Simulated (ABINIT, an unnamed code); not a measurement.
# How the form of the self-energy moves the gap of TlBr (Pm-3m), part 2 of 2

Aim: compare treatments of exchange, screening and correlation for the gap of TlBr (Pm-3m).

ABINIT 10.8.3.22 (patched build); PBE and many-body steps on it, plane waves. Known limits of the many-body steps: not at the basis limit; exchange with frozen shells missing; no spin-orbit coupling; coarse k mesh.

So far. Step 5 (G0W0, Hybertsen-Louie plasmon pole): Against G0W0 in ABINIT (2×2×2 mesh, 51 bands, screening to 114.3 eV, Godby-Needs plasmon pole), the gap moves by +0.007 eV. Step 6 (G0W0, von der Linden-Horsch plasmon pole): Against G0W0 in ABINIT (2×2×2 mesh, 51 bands, screening to 114.3 eV, Godby-Needs plasmon pole), the gap moves by +0.005 eV.

### Step 7. One-shot COHSEX

This step: one-shot COHSEX on PBE, plane waves, norm-conserving pseudopotentials.

run.abi reads:

```
acell 3*1.0 Angstrom
rprim 
  3.980000000000 0.000000000000 0.000000000000
  0.000000000000 3.980000000000 0.000000000000
  0.000000000000 0.000000000000 3.980000000000
ntypat 2
znucl 81 35
natom 2
typat 1 2
xred 
  0.000000000000 0.000000000000 0.000000000000
  0.500000000000 0.500000000000 0.500000000000
pp_dirpath "pseudos"
pseudos "Tl.upf, Br.upf"
ecut 27
ngkpt 2 2 2
nshiftk 1
shiftk 0 0 0
kptopt 1
chksymbreak 0
istwfk *1
occopt 1
irdwfk 1
optdriver 4
nband 51
gwcalctyp 7
ecutsigx 27
symsigma 1
nkptgw 2
kptgw 
  0.5000000000 0.0000000000 0.0000000000
  0.0000000000 0.0000000000 0.0000000000
bdgw 
  8 13
  8 12
ecuteps 4.2
irdscr 1
indata_prefix "in"
outdata_prefix "out"
tmpdata_prefix "tmp"
```

On the command line:

```
abinit run.abi > log
```

Numbers of over 12 decimals in the logs are rounded to 6 here.

What it wrote:

```text
.Version 10.8.3.22 of ABINIT. v10.8.2 released Aug 2026.

 Symmetries : space group Pm -3 m (#221); Bravais cP (primitive cubic)
[... echo of the input left out ...]
== DATASET  1 ==================================================================
-   mpi_nproc: 1, omp_nthreads: -1 (-1 if OMP is not activated)

--- !DatasetInfo
iteration_state: {dtset: 1, }
dimensions: {natom: 2, nkpt: 4, mband: 51, nsppol: 1, nspinor: 1, nspden: 1, mpw: 2897, }
cutoff_energies: {ecut:  27.0, pawecutdg:  -1.0, }
[...]
Band     E0 <VxcDFT>   SigX SigC(E0)      Z dSigC/dE  Sig(E)    E-E0       E
[...]
11   9.211  -7.982  -3.334  -5.285   1.000   0.000  -8.619  -0.638   8.573
       12   9.211  -7.982  -3.334  -5.285   1.000   0.000  -8.619  -0.638   8.573

== END DATASET(S) ==============================================================
================================================================================

 -outvars: echo values of variables after computation  --------
           etotal      0.0000000000E+00
            nband          51
             nkpt           4
          spgroup         221
 [... the other variables as echoed above ...]

 Calculation completed.
```

This step gave:

```yaml
quasiparticle_gap_on_the_points_computed: 3.38 eV
starting_gap_on_the_mesh: 1.863 eV
k_of_the_valence_top: 0.5, 0, 0
k_of_the_conduction_bottom: 0.5, 0, 0
least_direct_quasiparticle_gap_on_the_computed_points: 3.38 eV
```

Against G0W0 in ABINIT (2×2×2 mesh, 51 bands, screening to 114.3 eV, Godby-Needs plasmon pole), the gap moves by +1.050 eV.

### Step 8. One-shot Hartree-Fock

This step: one-shot Hartree-Fock on PBE, plane waves, norm-conserving pseudopotentials.

run.abi: that of step 7 with these lines changed.

```diff
@@ -24,4 +24,4 @@
 optdriver 4
-nband 51
-gwcalctyp 7
+nband 14
+gwcalctyp 5
 ecutsigx 27
@@ -35,4 +35,4 @@
   8 12
-ecuteps 4.2
-irdscr 1
+ixc_sigma 40
+fftgw 31
 indata_prefix "in"
```

On the command line:

```
abinit run.abi > log
```

What it wrote:

```text
.Version 10.8.3.22 of ABINIT. v10.8.2 released Aug 2026.

 Symmetries : space group Pm -3 m (#221); Bravais cP (primitive cubic)
[... echo of the input left out ...]
== DATASET  1 ==================================================================
-   mpi_nproc: 1, omp_nthreads: -1 (-1 if OMP is not activated)

--- !DatasetInfo
iteration_state: {dtset: 1, }
dimensions: {natom: 2, nkpt: 4, mband: 14, nsppol: 1, nspinor: 1, nspden: 1, mpw: 2897, }
cutoff_energies: {ecut:  27.0, pawecutdg:  -1.0, }
[...]
Band     E0 <VxcDFT>   SigX SigC(E0)      Z dSigC/dE  Sig(E)    E-E0       E
[...]
11   9.211  -7.982  -3.334   0.000   1.000   0.000  -3.334   4.648  13.858
       12   9.211  -7.982  -3.334   0.000   1.000   0.000  -3.334   4.648  13.858

== END DATASET(S) ==============================================================
================================================================================

 -outvars: echo values of variables after computation  --------
           etotal      0.0000000000E+00
            nband          14
             nkpt           4
          spgroup         221
 [... the other variables as echoed above ...]

 Calculation completed.
```

This step gave:

```
quasiparticle gap on the points computed              : 7.687 eV
starting gap on the mesh                              : 1.863 eV
k of the valence top                                  : 0.5, 0, 0
k of the conduction bottom                            : 0.5, 0, 0
least direct quasiparticle gap on the computed points : 7.687 eV
```

Against G0W0 in ABINIT (2×2×2 mesh, 51 bands, screening to 114.3 eV, Godby-Needs plasmon pole), the gap moves by +5.357 eV.

### Step 9. Screening, 2×2×2 mesh, 51 bands, screening to 114.3 eV

This step: RPA screening on PBE, plane waves, norm-conserving pseudopotentials.

run.abi: that of step 8 with these lines changed.

```diff
@@ -23,16 +23,14 @@
 irdwfk 1
-optdriver 4
-nband 14
-gwcalctyp 5
-ecutsigx 27
-symsigma 1
-nkptgw 2
-kptgw 
-  0.5000000000 0.0000000000 0.0000000000
-  0.0000000000 0.0000000000 0.0000000000
-bdgw 
-  8 13
-  8 12
-ixc_sigma 40
-fftgw 31
+optdriver 3
+nband 51
+ecuteps 4.2
+inclvkb 2
+awtr 1
+symchi 1
+gwcalctyp 2
+nfreqre 16
+freqremax 40 eV
+nfreqim 8
+spmeth 1
+nomegasf 120
 indata_prefix "in"
```

On the command line:

```
abinit run.abi > log
```

What it wrote:

```text
.Version 10.8.3.22 of ABINIT. v10.8.2 released Aug 2026.

 Symmetries : space group Pm -3 m (#221); Bravais cP (primitive cubic)
[... echo of the input left out ...]
== DATASET  1 ==================================================================
-   mpi_nproc: 1, omp_nthreads: -1 (-1 if OMP is not activated)

--- !DatasetInfo
iteration_state: {dtset: 1, }
dimensions: {natom: 2, nkpt: 4, mband: 51, nsppol: 1, nspinor: 1, nspden: 1, mpw: 2897, }
cutoff_energies: {ecut:  27.0, pawecutdg:  -1.0, }
electrons: {nelect:   2.00000000E+01, charge:   0.00000000E+00, occopt:   1.00000000E+00, tsmear:   1.00000000E-02, }

 SCREENING: Calculation of the susceptibility and dielectric matrices

 Based on a program developped by R.W. Godby, V. Olevano, G. Onida, and L. Reining.
 Incorporated in ABINIT by V. Olevano, G.-M. Rignanese, and M. Torrent.
.Using double precision arithmetic ; gwpc =  8

[... cell and pseudopotentials left out ...]
--------------------------------------------------------------------------------

 ==== K-mesh for the wavefunctions ====
 Number of points in the irreducible wedge :     4
[... list of points left out ...]
 Together with 48 symmetry operations and time-reversal symmetry
 yields     8 points in the full Brillouin Zone.

 ==== Q-mesh for the screening function ====
 Number of points in the irreducible wedge :     4
[... list of points left out ...]
 Together with 48 symmetry operations and time-reversal symmetry
 yields     8 points in the full Brillouin Zone.

 setmesh: FFT mesh size selected  =    25x   25x   25
          total number of points  =        15625

 vcoul_init : cutoff-mode = AUXILIARY_FUNCTION
 q-points for optical limit:   1
     1)      0.000010    0.000020    0.000030

- screening: taking advantage of time-reversal symmetry
- Maximum band index for partially occupied states nbvw = 10
- Remaining bands to be divided among processors   nbcw = 41
- Number of bands treated by each node ~41

 Number of electrons calculated from density =   20.0000; Expected =   20.0000
 average of density, n =  0.047009
 r_s =    1.7189
 omega_plasma =   20.9145 [eV]

 calculating chi0 at frequencies [eV] :
  1    0.000000E+00    0.000000E+00
  2    2.666667E+00    0.000000E+00
  3    5.333333E+00    0.000000E+00
[...]
23    0.000000E+00    5.326562E+01
 24    0.000000E+00    7.499857E+01

--------------------------------------------------------------------------------
  q-point number  1        q = ( 0.000000, 0.000000, 0.000000) [r.l.u.]
--------------------------------------------------------------------------------
[... chi0 elements left out ...]
  [... further frequencies ...]

 No. of calculated frequencies >  15, stop printing
 For q-point:  0.000010 0.000020 0.000030
  dielectric constant =  16.0691
  dielectric constant without local fields =  18.2956

  Average fulfillment of the sum rule on Im[epsilon] for q-point    1 :     61.33  [%]
[... wings left out ...]
  q-point number  2        q = ( 0.500000, 0.000000, 0.000000) [r.l.u.]
--------------------------------------------------------------------------------
[... chi0 elements left out ...]
  [... further frequencies ...]

 No. of calculated frequencies >  15, stop printing
  Average fulfillment of the sum rule on Im[epsilon] for q-point    2 :     79.92  [%]

 [... 2 further q-points ...]
```

Numbers from this step:

* ε∞ with local fields, on this mesh, along the program's q direction: 16.07
* the same without local fields: 18.30
* plasma frequency: 20.91 eV
* plane waves in the screening matrix: 179

### Step 10. G0W0, contour deformation

This step: G0W0 on PBE, plane waves, norm-conserving pseudopotentials.

run.abi: that of step 9 with these lines changed.

```diff
@@ -23,14 +23,16 @@
 irdwfk 1
-optdriver 3
+optdriver 4
 nband 51
+gwcalctyp 2
+ecutsigx 27
+symsigma 1
+nkptgw 2
+kptgw 
+  0.5000000000 0.0000000000 0.0000000000
+  0.0000000000 0.0000000000 0.0000000000
+bdgw 
+  8 13
+  8 12
 ecuteps 4.2
-inclvkb 2
-awtr 1
-symchi 1
-gwcalctyp 2
-nfreqre 16
-freqremax 40 eV
-nfreqim 8
-spmeth 1
-nomegasf 120
+irdscr 1
 indata_prefix "in"
```

On the command line:

```
abinit run.abi > log
```

What it wrote:

```text
.Version 10.8.3.22 of ABINIT. v10.8.2 released Aug 2026.

 Symmetries : space group Pm -3 m (#221); Bravais cP (primitive cubic)
[... echo of the input left out ...]
== DATASET  1 ==================================================================
-   mpi_nproc: 1, omp_nthreads: -1 (-1 if OMP is not activated)

--- !DatasetInfo
iteration_state: {dtset: 1, }
dimensions: {natom: 2, nkpt: 4, mband: 51, nsppol: 1, nspinor: 1, nspden: 1, mpw: 2897, }
cutoff_energies: {ecut:  27.0, pawecutdg:  -1.0, }
[...]
Band     E0 <VxcDFT>   SigX SigC(E0)      Z dSigC/dE  Sig(E)    E-E0       E
[...]
12   9.211  -7.982  -3.334  -4.021   0.796  -0.256  -7.482   0.499   9.710
       12   0.000   0.000   0.000  -0.050   0.000   0.000  -0.040  -0.040  -0.040

== END DATASET(S) ==============================================================
================================================================================

 -outvars: echo values of variables after computation  --------
           etotal      0.0000000000E+00
            nband          51
             nkpt           4
          spgroup         221
 [... the other variables as echoed above ...]

 Calculation completed.
```

Numbers from this step:

```
G0W0 gap on the points computed              : 2.353 eV
starting gap on the mesh                     : 1.863 eV
k of the valence top                         : 0.5, 0, 0
k of the conduction bottom                   : 0.5, 0, 0
least direct G0W0 gap on the computed points : 2.353 eV
```

Against G0W0 in ABINIT (2×2×2 mesh, 51 bands, screening to 114.3 eV, Godby-Needs plasmon pole), the gap moves by +0.023 eV.

### Step 11. The runs together

```
                                     run   mesh  bands  screening cutoff (eV)  DFT gap (eV)  gap on the mesh (eV)  direct (eV)  ε∞ used
          G0W0, Godby-Needs plasmon pole  2×2×2     51                  114.3         1.863                 2.330        2.330    15.96
      G0W0, Hybertsen-Louie plasmon pole  2×2×2     51                  114.3         1.863                 2.337        2.337    15.96
G0W0, von der Linden-Horsch plasmon pole  2×2×2     51                  114.3         1.863                 2.335        2.335    15.96
                         one-shot COHSEX  2×2×2     51                  114.3         1.863                 3.380        3.380    15.96
                   one-shot Hartree-Fock  2×2×2      -                      -         1.863                 7.687        7.687        -
               G0W0, contour deformation  2×2×2     51                  114.3         1.863                 2.353        2.353    16.07
```

### Step 12. Outcome

```yaml
g0w0_godby_needs_plasmon_pole: 2.330 eV
g0w0_hybertsen_louie_plasmon_pole: 2.337 eV
g0w0_von_der_linden_horsch_plasmon_pole: 2.335 eV
one_shot_cohsex: 3.380 eV
one_shot_hartree_fock: 7.687 eV
g0w0_contour_deformation: 2.353 eV
known_limits: not at the basis limit; exchange with frozen shells missing; no spin-orbit coupling; coarse k mesh
```

**Reading.** G0W0, Hybertsen-Louie plasmon pole: +0.007 eV against G0W0, Godby-Needs plasmon pole. G0W0, von der Linden-Horsch plasmon pole: +0.005 eV against G0W0, Godby-Needs plasmon pole. One-shot COHSEX: +1.050 eV against G0W0, Godby-Needs plasmon pole. One-shot Hartree-Fock: +5.357 eV against G0W0, Godby-Needs plasmon pole. G0W0, contour deformation: +0.023 eV against G0W0, Godby-Needs plasmon pole. Bare exchange alone opens the gap to 7.69 eV; against G0W0, correlation takes back 5.36 eV. Static COHSEX lies above G0W0: it lacks the factor Z and overstates the Coulomb hole of the filled states. Bands and cutoff are finite, so the gap is not at the basis limit. The miss can reach some tenths of an eV and take either sign; the mesh is an error of its own. In the G0W0 runs levels were corrected at 2 k points alone, so a gap called «on the mesh» is the least over those, and an edge elsewhere would be missed. The 2×2×2 mesh is coarse for this cell, which bears on the long-range parts of exchange and screening. Where an edge is built on 6p states of lead, bismuth or thallium, scalar-relativistic gaps usually stand too wide, by a few tenths to over one eV. The norm-conserving file of at least one element keeps a d shell over frozen s and p shells of the same row. Exchange with those shells is missing from the self-energy, an error of 0.3 to 0.9 eV in cases checked, whose sign depends on which edge lies on those atoms. The many-body steps are scalar-relativistic: spin-orbit coupling is not in them.

[Paths, hosts, dates, memory and timing lines, banners, echoed tables and standing remarks are left out of the program output.]

[Logs are printed without paths, hosts, clocks, repeated set-up lines and the standing remarks that a program may print on its own settings, such as how far it seeks lower states.]

[Runs of the session that timed out or met a known fault of the program may be left out.]

[Hosts, paths, dates, database ids (printed as entryN), source tags and the programs' standing remarks are cut or masked in the printed files.]

[G0W0 gaps are taken among the corrected bands and points alone; a level outside them can change the order at an edge.]

[Where the unnamed code stands beside ABINIT at settings called matched, ABINIT's density can come from a denser mesh and the files from another edition; pairs whose starting gaps differed by over 0.03 eV were left out, so agreement reads better than it is.]
